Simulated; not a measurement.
Records of electronic-structure calculations.

```json
{"subject": "Magnetic state of GdCuSb2 from several starts", "lattice_ang": [[4.3035, 0.0, 0.0], [0.0, 4.3035, 0.0], [0.0, 0.0, 9.9983]], "atoms": [["Gd", 0.0, 0.5, 0.7527], ["Gd", 0.5, 0.0, 0.2473], ["Cu", 0.0, 0.0, 0.5], ["Cu", 0.5, 0.5, 0.5], ["Sb", 0.0, 0.5, 0.3454], ["Sb", 0.5, 0.0, 0.6546], ["Sb", 0.0, 0.0, 0.0], ["Sb", 0.5, 0.5, 0.0]], "method": "PBEsol with U = 6 eV on Gd f; plane-wave spin-polarised DFT, collinear, default PAW files, self-consistent single point (and 2 further levels or steps)", "program": "unnamed code", "settings_of_one_run": "cutoff 420 eV, 10×10×6 k-mesh, Fermi-Dirac occupations, smearing width 0.15 eV, start orbitals atoms, PAW set soft 2", "cost": "5 runs, 33 min in all on 4 threads of Arm Neoverse V2, shared host (the runs of this entry)", "notes": "In doubt: couplings from runs with rigid moments are approximate, which bears on exchange couplings and what follows from them. The program’s warnings: filled band counts differ across k points. Functional: PBEsol with U = 6 eV on Gd f. The cell is a computed entry of a database, at its computed volume; whether it is the phase that this substance takes at low temperature was not checked, so the results belong to this structure alone. The 4f shell is half filled, so it carries no orbital moment to first order. A coupling run on the lowest state with moments reads a negative rotation (-4.2 meV a cell at q = (0.00, 0.36, -0.50) of its cell, a point of a coarse mesh), so another order, collinear or not, may lie lower; for orders in the ranking the self-consistent energies outweigh this reading.", "results": {"lowest_state_found": "antiferromagnetic (initial antiferro +−)", "largest_site_moment_in_that_state": "7.11 μB", "net_moment_a_cell_in_that_state": "0 μB", "next_state": "ferromagnetic, 3.92 meV a magnetic atom higher"}}
```

[Logs and program files are shortened in this print: banners, set-up blocks, solver, clock and traceback lines can be left out without a mark of their own.]

[Logs are printed without paths, hosts, clocks, repeated set-up lines and the standing remarks that a program may print on its own settings, such as how far it seeks lower states.]

[Hosts, paths, dates, database ids (printed as entryN), source tags and the programs' standing remarks are cut or masked in the printed files.]

[Where a cell is said to come from a database of computed structures, the database is the Materials Project.]
